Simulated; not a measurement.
# Charge state +1 of Si_N in GaN (P6_3mc), part 2 of 2

One charge state (+1) of a substitutional impurity in GaN (P6_3mc), run in a cell of 72 host atoms with 1 N taken out and 1 Si put in.

Plane-wave PAW DFT, r2SCAN; relaxation and single points of a defect supercell at fixed charge in a uniform background.

So far: Starting point; Relaxing the atoms, r2SCAN.

### 2. Relaxing the atoms, r2SCAN (continued)

Level of this step: plane-wave PAW DFT, r2SCAN; relaxation of all atoms of a defect supercell at fixed charge in a uniform background; PAW set soft_1.

Relaxation path:

```
step  energy less that of the first step (eV)  largest force component (eV/Å)
   1                                   0.0000                         10.4341
   2                                  -5.1112                          3.0088
   3                                  -6.4568                          0.7766
   4                                  -6.5838                          0.8528
   5                                  -6.7365                          0.1694
   6                                  -6.7433                          0.0494
   7                                  -6.7443                          0.0347
   8                                  -6.7446                          0.0307
   9                                  -6.7449                          0.0186
  10                                  -6.7449                          0.0184
```

The atoms that moved most (Å, from the sites as typed, ahead of the random displacement, the mean shift of all atoms taken out):

| atom | dx | dy | dz | length |
| --- | --- | --- | --- | --- |
| Ga33 | 0.102 | -0.059 | -0.364 | 0.383 |
| Ga34 | -0.239 | 0.135 | 0.223 | 0.354 |
| Ga26 | -0.104 | -0.249 | 0.091 | 0.285 |
| Ga58 | 0.164 | 0.213 | 0.091 | 0.283 |
| N28 | 0.012 | -0.096 | -0.128 | 0.161 |
| N60 | 0.089 | 0.037 | -0.129 | 0.161 |
| N40 | -0.053 | 0.030 | 0.142 | 0.154 |
| Ga62 | 0.043 | 0.023 | -0.096 | 0.108 |

The largest force component ends at 0.0184 eV/Å, within the tolerance of 0.02 eV/Å. The energy fell by 6.74 eV, counted from the randomly displaced start.

Neighbours of Si35 at the end:

```csv
atom,distance (Å)
Ga33,2.234
Ga58,2.254
Ga26,2.256
Ga34,2.291
N36,3.111
N43,3.178
N11,3.182
N27,3.201
N59,3.202
```

### 3. Single point on the relaxed structure

The relaxed structure is kept and the sampling changed to a 2×2×2 shifted mesh. This run also reports how far each state near the gap is spread.

The sampling is now a 2×2×2 shifted mesh.

File qp1.point/input.yaml:

```yaml
crystal:
  checkpoint: "../qp1.relax_smeared.run"
  host: checkpoint
total_charge: 1
basis:
  ecutwfc: 500
  xc_grid: 2
hamiltonian:
  xc: r2scan
  pseudopotentials: { kind: paw, paw: { folder: soft_1 } }
kpoints:
  mp_grid: { grid: [2, 2, 2], shift: [0.5, 0.5, 0.5] }
scf:
  occupations: { method: fermi_dirac, width: 0.01 }
  max_iter: 60
output:
  forces: true
  eigenvalues: true
  charged_corrections:
    epsilon: [5.83, 5.83, 6.02]
    static_epsilon: [10.1, 10.1, 11.19]
    defect_position: [0.555556, 0.444444, 0.437947]
  eigenstates: { localisation: true }
  populations: true
  band_densities: [{ bands: [v1, v1] }, { bands: [c1, c1] }]
  write_density: true
  write_potential: true
  volumetric_format: npy
checkpoint:
  read: "../qp1.relax_smeared.run"
  write: "../qp1.point.run"
  compress: false
  write_wavefunctions: false
  write_every: 100000
```

Run with:

```bash
dft run input.yaml --threads 4 --pin off --max-ram 15073MiB --backend cpu --events-out ev --progress --plain --runs-dir out
```

Numbers of over 12 decimals in the logs are rounded to 6 here.

Output:

```text
[...]
crystal.checkpoint: the structure is that of <dir>, a `relax` run, at its step 10: its result, under r2scan at a charge of 1 e; 72 atoms read, 0 with a starting moment; crystal.structure_sha256 for this input is
[...]
Crystal: 72 atoms, lattice volume = 818.845 Å³
Basis set: ecut = 500 eV, 20899 PW (Γ), exchange–correlation on 144×144×160 points (8 copies of the dense FFT grid, shifted against one another)
Bands: 395, of which v1, the nominal top of the filled ones, is band 323 counted from 1 (322 counted from 0)
Symmetry: 1 space group operations
[...]
k-points: 4 of 8 (time reversal used)
[...]
SCF iter  10: F=-150608.196414 eV  HF=-150608.196414 eV  |F-HF|=4.79e-8  |Δ(HF+E_count)|=   1.05e-7  Δρ=3.13e-6  dr2=9.58e-8  dr2_τ=3.51e-9  ethr=1.55e-11  ⟨swp⟩=5.5  Hψ=9577  notcnv=0
SCF 1 converged in 10 iterations: F = -150608.196414 eV  dr2 = 9.58e-8
[...]
SCF converged after 10 iterations
Free energy (F): -150608.196414 eV
[...]
Internal energy: -150608.185656 eV  (E = F + TS)
E sigma→0 (E₀):  -150608.191035 eV
Entropy (-TS):   -0.010758 eV (-0.149 meV/atom)
Fermi energy:    10.353901 eV
[...]
--- Forces (eV/Å), atoms counted from 1 ---
  atom   1  Ga    -0.03054868    -0.00132475    -0.13605749
  atom   2  Ga    -0.12937405     0.12180647     0.02017976
  [... 8 atoms left out ...]
  atom  11  N     -0.14089444    -0.03126221     0.03533360
  [... 14 atoms left out ...]
  atom  26  Ga     0.40808865    -0.05136735     0.20398738
  atom  27  N     -0.01935930    -0.08269492    -0.01574799
  [... 5 atoms left out ...]
  atom  33  Ga    -0.18826437     0.09695324     0.06574705
  atom  34  Ga     0.13299427    -0.07385193    -0.25856901
  atom  35  Si    -0.14411252     0.09398329    -0.04740743
  atom  36  N     -0.04523277     0.01601694    -0.21308416
  [... 6 atoms left out ...]
  atom  43  N     -0.04501446     0.14259519     0.04501728
  [... 14 atoms left out ...]
  atom  58  Ga     0.23965565    -0.35196740     0.19899784
  atom  59  N      0.04975229     0.08421764     0.02325121
  [... 13 atoms left out ...]
  max |Σ_I F_I| component: 6.16e-3 eV/Å
[...]
F Makov-Payne    = n/a  (the rows are of the electrons' constant alone; dft place-levels tells what screens the charge)
[...]
--- Band table (eV) ---
[...]
[... further k-points left out ...]
--- Löwdin populations: 72 sites ---
  site symbol       q [e]
     0     Ga     12.1228
     1     Ga     12.1239
  [... 8 atoms left out ...]
    10      N      5.7811
  [... 14 atoms left out ...]
    25     Ga     12.3240
    26      N      5.7798
  [... 5 atoms left out ...]
    32     Ga     12.3323
    33     Ga     12.3066
    34     Si      4.0276
    35      N      5.7862
  [... 6 atoms left out ...]
    42      N      5.7802
  [... 14 atoms left out ...]
    57     Ga     12.3262
    58      N      5.7805
  [... 13 atoms left out ...]
  spilling = 0.001750 (of n_electrons = 646.000000)
--- Band densities, each state counted as filled ---
  window                                       electrons  max residual (eV)  cut levels
  bands: [v1, v1]                               2.000000             4.5e-9           0
  bands: [c1, c1]                               2.000000             8.2e-6           0
```

Run time: 2.8 min. Hardware: 4 threads of Intel Xeon 6975P-C (Granite Rapids), shared host; peak memory 7.2 GiB; 10 min of CPU time.

Under r2SCAN at a 2×2×2 shifted mesh the largest force component on this structure is 0.41 eV/Å, so it isn't at rest in these settings.

From eigenstates.tsv, first k-point; energies on the run's zero. The participation number counts the atoms that a state is spread over, of 72; bands count from 0.

| spin | band | energy (eV) | occupation | participation | largest share on | share |
| --- | --- | --- | --- | --- | --- | --- |
| both | 317 | 8.921 | 2.00 | 39.7 | N31 | 0.05 |
| both | 318 | 8.971 | 2.00 | 37.5 | N12 | 0.05 |
| both | 319 | 9.136 | 2.00 | 42.3 | N51 | 0.04 |
| both | 320 | 9.212 | 2.00 | 38.7 | N55 | 0.05 |
| both | 321 | 9.806 | 2.00 | 8.9 | Si35 | 0.29 |
| both | 322 | 10.109 | 2.00 | 9.1 | Si35 | 0.28 |
| both | 323 | 10.435 | 0.00 | 7.7 | Si35 | 0.32 |
| both | 324 | 13.484 | 0.00 | 67.3 | N19 | 0.02 |
| both | 325 | 14.159 | 0.00 | 49.9 | Ga26 | 0.05 |
| both | 326 | 14.211 | 0.00 | 55.0 | Ga34 | 0.05 |
| both | 327 | 14.409 | 0.00 | 61.4 | Si35 | 0.04 |

Löwdin populations of the atoms near the centre, and their excess over far atoms of the same element, which can also hold differences between inequivalent host sites (the log counts sites from 0):

```csv
atom,distance from the centre (Å),electrons,excess
Si35,0.09,4.028,-
Ga58,2.21,12.326,0.187
Ga26,2.22,12.324,0.185
Ga34,2.28,12.307,0.168
Ga33,2.32,12.332,0.193
N59,3.18,5.780,-0.033
N27,3.18,5.780,-0.034
N43,3.20,5.780,-0.033
```

Electrostatic potential energy in the ac plane at fractional y = 0.444, through the centre, with atoms of Ga and N and Si within 0.45 Å of it. With pseudopotentials it is smooth inside the atoms' cores, unlike the true potential.

Ten even steps from '_' (-27 eV) to '@' (41 eV), each cell a mean:
```
======++--____..========++==____..============____..==
++++++++--____..==++++++++--______==++++++++--______==
++++++++==::::--++++++++++==::..--++++++++++++::..--++
++++++++========++++++++++++======++++++++++++======++
++++++====####++==++++++++==****++==++++++++==**##++==
++++++==**@@@@%%==++++++==++@@@@%%==++++++==++@@@@%%==
++++++==++%%%%**==++++++==++@@@@##==++++++====%%@@##==
++++++++========++++++++++====++====++++++++==========
++++++++++++++++++++++++++++++==++++++++++++++++++++++
++++++++++++++++++++++++++++++++++++++++++++++++++++++
++====++++++++++++++==++++++++++++++++++++++++++++++++
========++====++++====++++==----==++++++++++++====++++
======++--____..++++++++==..__..__--++++++++--____..==
++++++++::____..==++++++==__::--..::++++++++--______==
++++++++==::::--++++++++==::__....--++++++++==::..--++
++++++++++======++++++++++==----==++++++++++++======++
++++++++==**##++==++++++++++======++++++++++==****++==
++++++==++@@@@%%==++++++++==**##**==++++++==++@@@@%%==
++++++==++%%@@##==++++++====@@@@@@++==++++==++%%@@##==
++++++++====++====++++++++==##%%##====++++++====++====
++++++++++++++++++++++++++==========++++++++++++++++++
++++++++++++++++++++++++++++++++++++++++++++++++++++++
++====++++++++++++++==++++++++++++++++++++++++++++++++
========++====++++========++++==++++======++++++==++++
```
Columns run along a (9.5 Å; values clipped at the 3rd and 97th percentile), rows up along c (10.4 Å). Atoms in or near the plane, at fractional coordinates: Ga at (0.22, 0.25), N at (0.22, 0.44), Ga at (0.22, 0.76), N at (0.22, 0.94), Ga at (0.56, 0.21), Si at (0.55, 0.43), Ga at (0.56, 0.75), N at (0.56, 0.94), Ga at (0.89, 0.25), N at (0.89, 0.44), Ga at (0.89, 0.75), N at (0.89, 0.94).

Valence density in the ac plane at fractional y = 0.444, through the centre, with atoms of Ga and N and Si within 0.45 Å of it. It is the smooth field of the valence electrons, not physical close to the nuclei.

Values in e/Å³, 13 rows by 16 columns, each cell a mean:
```
 0  0  1  3  2  0  0  1  2  3  1  0  0  2  3  1
 0  0  1  1  1  0  0  0  1  1  0  0  0  1  2  1
 0  0  1 10  3  0  0  0  4  5  0  0  0  2  9  1
 0  0  1 14  3  0  0  1 10 13  1  0  0  3 17  2
 0  0  0  0  0  0  0  0  0  0  0  0  0  0  0  0
 0  0  0  0  0  0  0  0  0  0  0  0  0  0  0  0
 0  0  1  2  1  0  0  0  0  0  0  0  0  1  2  1
 0  0  1  3  2  0  0  0  0  0  0  0  0  2  3  1
 0  0  0  1  1  0  0  0  0  1  0  0  0  1  1  0
 0  0  1 20  7  0  0  0  4  8  1  0  0  4 22  2
 0  0  0  2  1  0  0  0  6 13  1  0  0  1  3  1
 0  0  0  0  0  0  0  0  0  0  0  0  0  0  0  0
 0  0  0  1  0  0  0  0  0  0  0  0  0  0  1  0
```
Columns run along a (9.5 Å), rows up along c (10.4 Å). Atoms in or near the plane, at fractional coordinates: Ga at (0.22, 0.25), N at (0.22, 0.44), Ga at (0.22, 0.76), N at (0.22, 0.94), Ga at (0.56, 0.21), Si at (0.55, 0.43), Ga at (0.56, 0.75), N at (0.56, 0.94), Ga at (0.89, 0.25), N at (0.89, 0.44), Ga at (0.89, 0.75), N at (0.89, 0.94).

From the caveats of place-levels on the r2SCAN run of this state at a 2×2×2 shifted mesh, each cut to its opening words:

- charge +1: it parts from the run at its places by a charge that spreads by about 1.4 Å along one vector (1.4 Å or more is wide), by its potential at epsilon [5.83, 5.83, [...]
- charge +1: the host's ions (past the first shell or, of a walk that freed a part, those that it held) aren't shown at rest: they stand up to 0.159 Å off their sites, 2.83 [...]
- charge +1: its displacements don't fall off away from the defect: farther atoms stand 0.029 Å off the host's places

### 4. Results

| Quantity | Value |
| --- | --- |
| charge | +1 |
| total moment | none, the run has no spin polarisation |
| energy over the lowest state of this charge, uncorrected | 0.25 eV |
| energy gained in the first finished relaxation of this state as set up | 6.74 eV, from the randomly displaced start |
| largest displacement from the ideal sites | 0.38 Å |
| neighbours of Si35 | Ga 2.23, Ga 2.25, Ga 2.26, Ga 2.29, N 3.11, N 3.18, N 3.18, N 3.20, N 3.20 Å |
| correction by place-levels, image charge and alignment (r2SCAN) | 0.29 eV |
| move of Si35 off its site | 0.09 Å |
| states at the filling edge | filled in part |

What this shows: At charge +1 the cell relaxes by 6.74 eV from its start (a figure that depends in part on that start) in its first finished relaxation; after the last one (r2SCAN) atoms stand up to 0.38 Å from the ideal sites. place-levels (r2SCAN) holds charge +1 at 2 μB (lowest) and 0 μB (0.24 eV over the lowest), and puts (+1/0) at 0.70 eV above the valence top, with a gap of 2.35 eV. Another run of this charge, with another spin or start, lies 0.25 eV lower under r2SCAN at a 2×2×2 shifted mesh, so this is not the ground state. The energy fell by 6.745 eV from the randomly displaced start; against the sites as typed, Ga33 ends farthest off, by 0.38 Å, once the mean shift is taken out. Under r2SCAN at a 2×2×2 shifted mesh, some levels at the filling edge are filled in part, under a smearing of 0.01 eV. Fixed occupations did not converge here, and a width of 0.01 eV did. What this leaves open: r2SCAN makes the gap too small and tends to spread out bound carriers; force components of up to 0.41 eV/Å remain in a run at the final settings.

[Logs are printed without paths, hosts, clocks, repeated set-up lines and the standing remarks that a program may print on its own settings, such as how far it seeks lower states.]

[Hosts, paths, dates, database ids (printed as entryN), source tags and the programs' standing remarks are cut or masked in the printed files.]

[A defect's name tells the site on which it was built; relaxed atoms can leave that site.]

[For some hosts the program warned that the k-mesh of the response run may be too coarse for force constants and the static dielectric constant; such warnings are not shown here.]
